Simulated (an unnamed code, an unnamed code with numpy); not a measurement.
# AlP: band edges against volume, part 2 of 2

Wanted: the band edges of AlP over a range of volumes. The cell was relaxed beforehand at this level; its volume lies 2.1 % under that of the starting entry.

unnamed code; DFT LDA, scalar-relativistic, plane waves, PAW.

So far, gap (eV): step 5 (curvature at the band edges, V/V0 1.06) 1.83; step 8 (V/V0 1.03) 1.81; step 11 (V/V0 0.97) 1.76.

**13. Band mesh and path, band mesh 18×18×8, V/V0 0.94**

The input, input.yaml:

```yaml
crystal:
  lattice:
    - [3.7552751043, -2.806e-07, 0.0]
    - [-1.8776373091, 3.2521637788, 0.0]
    - [0.0, 0.0, 6.17396901]
  atoms:
    - { symbol: Al, position: [0.3333333333, 0.6666666667, 0.0003162739] }
    - { symbol: Al, position: [0.6666666667, 0.3333333333, 0.5003162739] }
    - { symbol: P, position: [0.3333333333, 0.6666666667, 0.3746837261] }
    - { symbol: P, position: [0.6666666667, 0.3333333333, 0.8746837261] }
kpoints:
  mp_grid: { grid: [9, 9, 4] }
  band_path:
    path:
      - [[0.0, 0.0, 0.0], [0.5, 0.0, 0.0], [0.33333333, 0.33333333, 0.0], [0.0, 0.0, 0.0], [0.0, 0.0, 0.5], [0.5, 0.0, 0.5], [0.33333333, 0.33333333, 0.5], [0.0, 0.0, 0.5]]
      - [[0.5, 0.0, 0.5], [0.5, 0.0, 0.0]]
      - [[0.33333333, 0.33333333, 0.5], [0.33333333, 0.33333333, 0.0]]
    npoints: 8
hamiltonian:
  xc: lda
scf:
  occupations: { method: gaussian, width: 0.01 }
  n_extra_bands: 10
output:
  eigenvalues: true
  boltztrap: { nscf_kmesh: [18, 18, 8] }
checkpoint:
  read: start.run
  write: ck
  compress: false
  write_wavefunctions: false
  write_every: 100000
```

On the command line:

```console
dft run input.yaml --threads 4 --pin off --max-ram 8192MiB --backend cpu --events-out ev --progress --plain --runs-dir out
```

Elapsed: 12 s, on 4 threads of Arm Neoverse N1, shared host; peak memory 0.37 GiB; 46 s of CPU time.

Electronic bands along the path, in eV, zero at the Fermi level of the run; v1 is the highest filled band, c1 the lowest empty one:

```tsv
point	v4	v3	v2	v1	c1	c2	c3	c4
Γ	-1.88	-1.03	-0.88	-0.88	1.66	2.85	3.34	3.34
halfway	-3.45	-2.71	-1.70	-1.37	1.65	3.33	3.64	4.12
M	-4.74	-3.26	-3.19	-1.80	0.84	2.38	3.16	3.76
halfway	-4.72	-4.13	-3.27	-2.79	1.60	2.59	4.39	4.63
K	-5.44	-3.76	-3.76	-3.60	0.97	5.24	5.45	5.45
halfway	-4.07	-3.15	-1.98	-1.87	2.73	3.10	3.75	4.02
Γ	-1.88	-1.03	-0.88	-0.88	1.66	2.85	3.34	3.34
halfway	-1.76	-1.76	-1.06	-1.06	1.89	3.34	3.44	3.44
A	-1.43	-1.43	-1.43	-1.43	2.51	2.51	3.85	3.85
halfway	-3.05	-3.05	-2.15	-2.15	2.07	2.07	3.95	3.95
L	-2.69	-2.69	-2.66	-2.66	1.30	1.30	2.26	2.26
halfway	-3.90	-3.90	-2.35	-2.35	1.91	1.91	3.36	3.36
H	-4.73	-4.73	-2.22	-2.22	2.18	2.18	3.68	3.68
halfway	-3.06	-3.06	-2.71	-2.71	2.74	2.74	4.13	4.13
A	-1.43	-1.43	-1.43	-1.43	2.51	2.51	3.85	3.85
jump to L	-2.69	-2.69	-2.66	-2.66	1.30	1.30	2.26	2.26
halfway	-3.96	-3.10	-2.60	-2.10	1.08	1.31	3.14	3.82
M	-4.74	-3.26	-3.19	-1.80	0.84	2.38	3.16	3.76
jump to H	-4.73	-4.73	-2.22	-2.22	2.18	2.18	3.68	3.68
halfway	-5.25	-4.01	-3.00	-3.00	1.80	3.39	3.39	5.14
K	-5.44	-3.76	-3.76	-3.60	0.97	5.24	5.45	5.45
```

The path shows an indirect gap of 1.72 eV (valence top at Γ, conduction bottom at M). The least direct gap is 2.54 eV.

**14. Effective masses, V/V0 0.94**

input.yaml, the sections that differ from step 13:

```yaml
kpoints:
  mp_grid: { grid: [9, 9, 4] }
output:
  eigenvalues: true
  eigenstates:
    kpoints:
      - [0.0, -0.5, 0.0]
      - [0.004781365, -0.502390682, 0.0]
      - [0.0, -0.495859216, 0.0]
      - [0.0, -0.5, 0.007860941]
      - [0.003380935, -0.498762491, 0.0]
      - [0.003380936, -0.504618444, 0.0]
      - [0.003380935, -0.501690468, 0.005558525]
      - [0.003380935, -0.501690468, -0.005558525]
      [... 204 more points cut here ...]
# crystal, hamiltonian, scf, checkpoint: as in step 13
```

Wall time 12 s (4 threads); peak memory 0.38 GiB; 46 s of CPU time.

Principal masses from central differences at 0.008 and 0.03 1/Å; none where several bands meet, where no mass tensor could be fitted or where the gap at the point is too small for a parabola. Band extrema:

```tsv
band	point	k1	k2	k3	valleys in the zone	degeneracy	E - E_VBM (eV)	direct gap there (eV)	m1 (m_e)	m2 (m_e)	m3 (m_e)	DOS mass of one valley (m_e)	conductivity mass (m_e)	non-parabolicity (1/eV)
conduction	M	0	-0.5	0	3	1	1.721	2.639	0.128	0.976	1	0.5	0.306	-
conduction	K	0.3333	0.3333	0	2	1	1.855	4.568	0.268	0.453	0.453	0.38	0.368	-
conduction	(0,0.45,0.35)	0	0.4482	0.354	12	1	1.932	3.356	0.216	0.261	1.9	0.475	0.334	-
valence	Γ	0	0	0	1	2	0	2.545	-	-	-	-	-	-
```

At V/V0 = 0.94 the gap is 1.72 eV, from Γ to M, against 1.76 eV (Γ to M) at 0.97.

**15. Another volume, V/V0 0.9**

The cell differs from the one that the last finished run ended in (a 3.755 → 3.702 Å, b 3.755 → 3.702 Å, c 6.174 → 6.081 Å).

The input, input.yaml:

```yaml
crystal:
  lattice:
    - [3.7024090482, -2.766e-07, 0.0]
    - [-1.8512042845, 3.2063804292, 0.0]
    - [0.0, 0.0, 6.0812634756]
  atoms:
    - { symbol: Al, position: [0.3333333333, 0.6666666667, 0.0001397082] }
    - { symbol: Al, position: [0.6666666667, 0.3333333333, 0.5001397082] }
    - { symbol: P, position: [0.3333333333, 0.6666666667, 0.3748602918] }
    - { symbol: P, position: [0.6666666667, 0.3333333333, 0.8748602918] }
kpoints:
  mp_grid: { grid: [9, 9, 4] }
hamiltonian:
  xc: lda
scf:
  occupations: { method: gaussian, width: 0.02 }
output:
  forces: true
  stress: true
  eigenvalues: true
relax:
  adjacent_minimum: "off"
  f_tol: 0.001
  max_steps: 60
  cell: { stress_tol: 0.02, fix: [volume] }
```

Run time: 7.4 s. Hardware: 4 threads; peak memory 0.38 GiB; 27 s of CPU time.

**16. Bands over the whole zone, band mesh 18×18×8, V/V0 0.9**

The input, input.yaml:

```yaml
crystal:
  lattice:
    - [3.7000689051, -2.765e-07, 0.0]
    - [-1.8500342131, 3.2043538058, 0.0]
    - [0.0, 0.0, 6.0889582117]
  atoms:
    - { symbol: Al, position: [0.3333333333, 0.6666666667, 0.0004753795] }
    - { symbol: Al, position: [0.6666666667, 0.3333333333, 0.5004753795] }
    - { symbol: P, position: [0.3333333333, 0.6666666667, 0.3745246205] }
    - { symbol: P, position: [0.6666666667, 0.3333333333, 0.8745246205] }
kpoints:
  mp_grid: { grid: [9, 9, 4] }
  band_path:
    path:
      - [[0.0, 0.0, 0.0], [0.5, 0.0, 0.0], [0.33333333, 0.33333333, 0.0], [0.0, 0.0, 0.0], [0.0, 0.0, 0.5], [0.5, 0.0, 0.5], [0.33333333, 0.33333333, 0.5], [0.0, 0.0, 0.5]]
      - [[0.5, 0.0, 0.5], [0.5, 0.0, 0.0]]
      - [[0.33333333, 0.33333333, 0.5], [0.33333333, 0.33333333, 0.0]]
    npoints: 8
hamiltonian:
  xc: lda
scf:
  occupations: { method: gaussian, width: 0.01 }
  n_extra_bands: 10
output:
  eigenvalues: true
  boltztrap: { nscf_kmesh: [18, 18, 8] }
checkpoint:
  read: start.run
  write: ck
  compress: false
  write_wavefunctions: false
  write_every: 100000
```

The job ended after 12 s (4 threads; peak memory 0.36 GiB).

**17. Effective masses, V/V0 0.9**

input.yaml, the sections that differ from step 16:

```yaml
kpoints:
  mp_grid: { grid: [9, 9, 4] }
output:
  eigenvalues: true
  eigenstates:
    kpoints:
      - [0.0, -0.5, 0.0]
      - [0.004711074, -0.502355537, 0.0]
      - [0.0, -0.49592009, 0.0]
      - [0.0, -0.5, 0.007752702]
      - [0.003331232, -0.498780684, 0.0]
      - [0.003331233, -0.504550548, 0.0]
      - [0.003331232, -0.501665616, 0.005481988]
      - [0.003331232, -0.501665616, -0.005481988]
      [... 151 more points cut here ...]
# crystal, hamiltonian, scf, checkpoint: as in step 16
```

Run time: 9.8 s. Hardware: 4 threads; peak memory 0.36 GiB; 37 s of CPU time.

At V/V0 = 0.9 the gap is 1.67 eV, from Γ to M, against 1.72 eV (Γ to M) at 0.94.

**18. Another volume, V/V0 0.85**

The cell differs from the one that the last finished run ended in (a 3.700 → 3.633 Å, b 3.700 → 3.633 Å, c 6.089 → 5.966 Å).

The input, input.yaml:

```yaml
crystal:
  lattice:
    - [3.632535529, -2.714e-07, 0.0]
    - [-1.8162675294, 3.1458681839, 0.0]
    - [0.0, 0.0, 5.9664951519]
  atoms:
    - { symbol: Al, position: [0.3333333333, 0.6666666667, 0.0001397082] }
    - { symbol: Al, position: [0.6666666667, 0.3333333333, 0.5001397082] }
    - { symbol: P, position: [0.3333333333, 0.6666666667, 0.3748602918] }
    - { symbol: P, position: [0.6666666667, 0.3333333333, 0.8748602918] }
kpoints:
  mp_grid: { grid: [9, 9, 4] }
hamiltonian:
  xc: lda
scf:
  occupations: { method: gaussian, width: 0.02 }
output:
  forces: true
  stress: true
  eigenvalues: true
relax:
  adjacent_minimum: "off"
  f_tol: 0.001
  max_steps: 60
  cell: { stress_tol: 0.02, fix: [volume] }
```

Wall time 7.8 s (4 threads); peak memory 0.37 GiB.

**19. Band mesh and path, band mesh 18×18×8, V/V0 0.85**

The input, input.yaml:

```yaml
crystal:
  lattice:
    - [3.6280710401, -2.711e-07, 0.0]
    - [-1.8140352853, 3.142001823, 0.0]
    - [0.0, 0.0, 5.981188216]
  atoms:
    - { symbol: Al, position: [0.3333333333, 0.6666666667, 0.0007463934] }
    - { symbol: Al, position: [0.6666666667, 0.3333333333, 0.5007463934] }
    - { symbol: P, position: [0.3333333333, 0.6666666667, 0.3742536066] }
    - { symbol: P, position: [0.6666666667, 0.3333333333, 0.8742536066] }
kpoints:
  mp_grid: { grid: [9, 9, 4] }
  band_path:
    path:
      - [[0.0, 0.0, 0.0], [0.5, 0.0, 0.0], [0.33333333, 0.33333333, 0.0], [0.0, 0.0, 0.0], [0.0, 0.0, 0.5], [0.5, 0.0, 0.5], [0.33333333, 0.33333333, 0.5], [0.0, 0.0, 0.5]]
      - [[0.5, 0.0, 0.5], [0.5, 0.0, 0.0]]
      - [[0.33333333, 0.33333333, 0.5], [0.33333333, 0.33333333, 0.0]]
    npoints: 8
hamiltonian:
  xc: lda
scf:
  occupations: { method: gaussian, width: 0.01 }
  n_extra_bands: 10
output:
  eigenvalues: true
  boltztrap: { nscf_kmesh: [18, 18, 8] }
checkpoint:
  read: start.run
  write: ck
  compress: false
  write_wavefunctions: false
  write_every: 100000
```

The job ended after 10 s (4 threads; peak memory 0.35 GiB; 40 s of CPU time).

The electronic bands at the labelled points (eV, zero at the Fermi level of the run; v1 is the highest filled band, c1 the lowest empty one):

```tsv
point	v4	v3	v2	v1	c1	c2	c3	c4
Γ	-1.84	-0.96	-0.76	-0.76	2.13	3.54	3.54	3.62
halfway	-3.43	-2.77	-1.69	-1.28	1.76	3.45	4.14	4.33
M	-5.01	-3.39	-3.37	-1.76	0.83	2.44	3.47	3.84
halfway	-4.97	-4.39	-3.46	-2.87	1.47	2.74	4.62	5.13
K	-5.85	-3.98	-3.98	-3.82	0.76	5.46	5.71	5.71
halfway	-4.19	-3.17	-1.99	-1.88	2.79	3.28	4.04	4.27
Γ	-1.84	-0.96	-0.76	-0.76	2.13	3.54	3.54	3.62
halfway	-1.71	-1.71	-0.95	-0.95	2.35	3.62	3.62	3.80
A	-1.35	-1.35	-1.35	-1.35	2.99	2.99	4.03	4.03
halfway	-3.19	-3.19	-2.16	-2.16	2.20	2.20	4.22	4.22
L	-2.75	-2.75	-2.72	-2.72	1.40	1.40	2.32	2.32
halfway	-4.12	-4.12	-2.38	-2.38	2.03	2.03	3.56	3.56
H	-5.08	-5.08	-2.24	-2.24	2.37	2.37	3.73	3.73
halfway	-3.21	-3.21	-2.79	-2.79	2.93	2.93	4.40	4.40
A	-1.35	-1.35	-1.35	-1.35	2.99	2.99	4.03	4.03
jump to L	-2.75	-2.75	-2.72	-2.72	1.40	1.40	2.32	2.32
halfway	-4.14	-3.20	-2.70	-2.09	1.09	1.40	3.29	4.06
M	-5.01	-3.39	-3.37	-1.76	0.83	2.44	3.47	3.84
jump to H	-5.08	-5.08	-2.24	-2.24	2.37	2.37	3.73	3.73
halfway	-5.65	-4.29	-3.10	-3.10	1.68	3.65	3.65	5.36
K	-5.85	-3.98	-3.98	-3.82	0.76	5.46	5.71	5.71
```

On this path the gap is indirect, 1.52 eV, with the valence top at Γ and the conduction bottom at K. The least direct gap is 2.58 eV.

**20. Curvature at the band edges, V/V0 0.85**

input.yaml, the sections that differ from step 19:

```yaml
kpoints:
  mp_grid: { grid: [9, 9, 4] }
output:
  eigenvalues: true
  eigenstates:
    kpoints:
      - [0.333333333, 0.333333333, 0.0]
      - [0.337952737, 0.331023632, 0.0]
      - [0.333333333, 0.337333854, 0.0]
      - [0.333333333, 0.333333333, 0.007615485]
      - [0.336599745, 0.334528923, 0.0]
      - [0.336599745, 0.328871332, 0.0]
      - [0.336599745, 0.331700128, 0.005384961]
      - [0.336599745, 0.331700128, -0.005384961]
      [... 151 more points cut here ...]
# crystal, hamiltonian, scf, checkpoint: as in step 19
```

Elapsed: 8.4 s, on 4 threads; peak memory 0.36 GiB.

At V/V0 = 0.85 the gap is 1.52 eV, from Γ to K, against 1.67 eV (Γ to M) at 0.9.

**21. The series**

This step: DFT LDA, scalar-relativistic, plane waves, PAW (unnamed code with numpy post-processing).

Series, by row:

```tsv
V/V0	pressure (GPa)	gap (eV)	VBM	CBM	electron conductivity mass (m_e)	hole conductivity mass (m_e)
1.06	-4.65	1.833	Γ	M	0.322	1.06
1.03	-2.5	1.812	Γ	M	0.318	1.05
0.97	2.92	1.756	Γ	M	0.311	1.04
0.94	6.32	1.721	Γ	M	0.306	1
0.9	11.75	1.667	Γ	M	0.301	0.995
0.85	20.32	1.515	Γ	K	0.349	0.99
```

Table of gap by pressure:

```tsv
pressure (GPa)	gap (eV)
-4.65	1.83
-2.50	1.81
2.92	1.76
6.32	1.72
11.75	1.67
20.32	1.52
```

**22. Outcome**

```
V/V0, first and last                             : 1.06 and 0.85
pressure (GPa), first and last                   : -4.65 and 20.32
gap (eV), first and last                         : 1.833 and 1.515
CBM, first and last                              : M and K
electron conductivity mass (m_e), first and last : 0.322 and 0.349
hole conductivity mass (m_e), first and last     : 1.06 and 0.99
```

A parabola through the 4 points from -4.7 to 6.3 GPa with the conduction minimum at M gives a gap of 1.79 eV and a slope of -10 meV/GPa at zero pressure. The conduction-band minimum moves to another point within the series. The gap narrows with pressure over the whole range. A real crystal may change phase within this range. Semilocal functionals usually give gaps that are too small, and light masses that are too light along with them.

[Launcher and loader lines and one remark on files are left out of these logs.]

[Logs are printed without paths, hosts, clocks, repeated set-up lines and the standing remarks that a program may print on its own settings, such as how far it seeks lower states.]

[Hosts, paths, dates, database ids (printed as entryN), source tags and the programs' standing remarks are cut or masked in the printed files.]
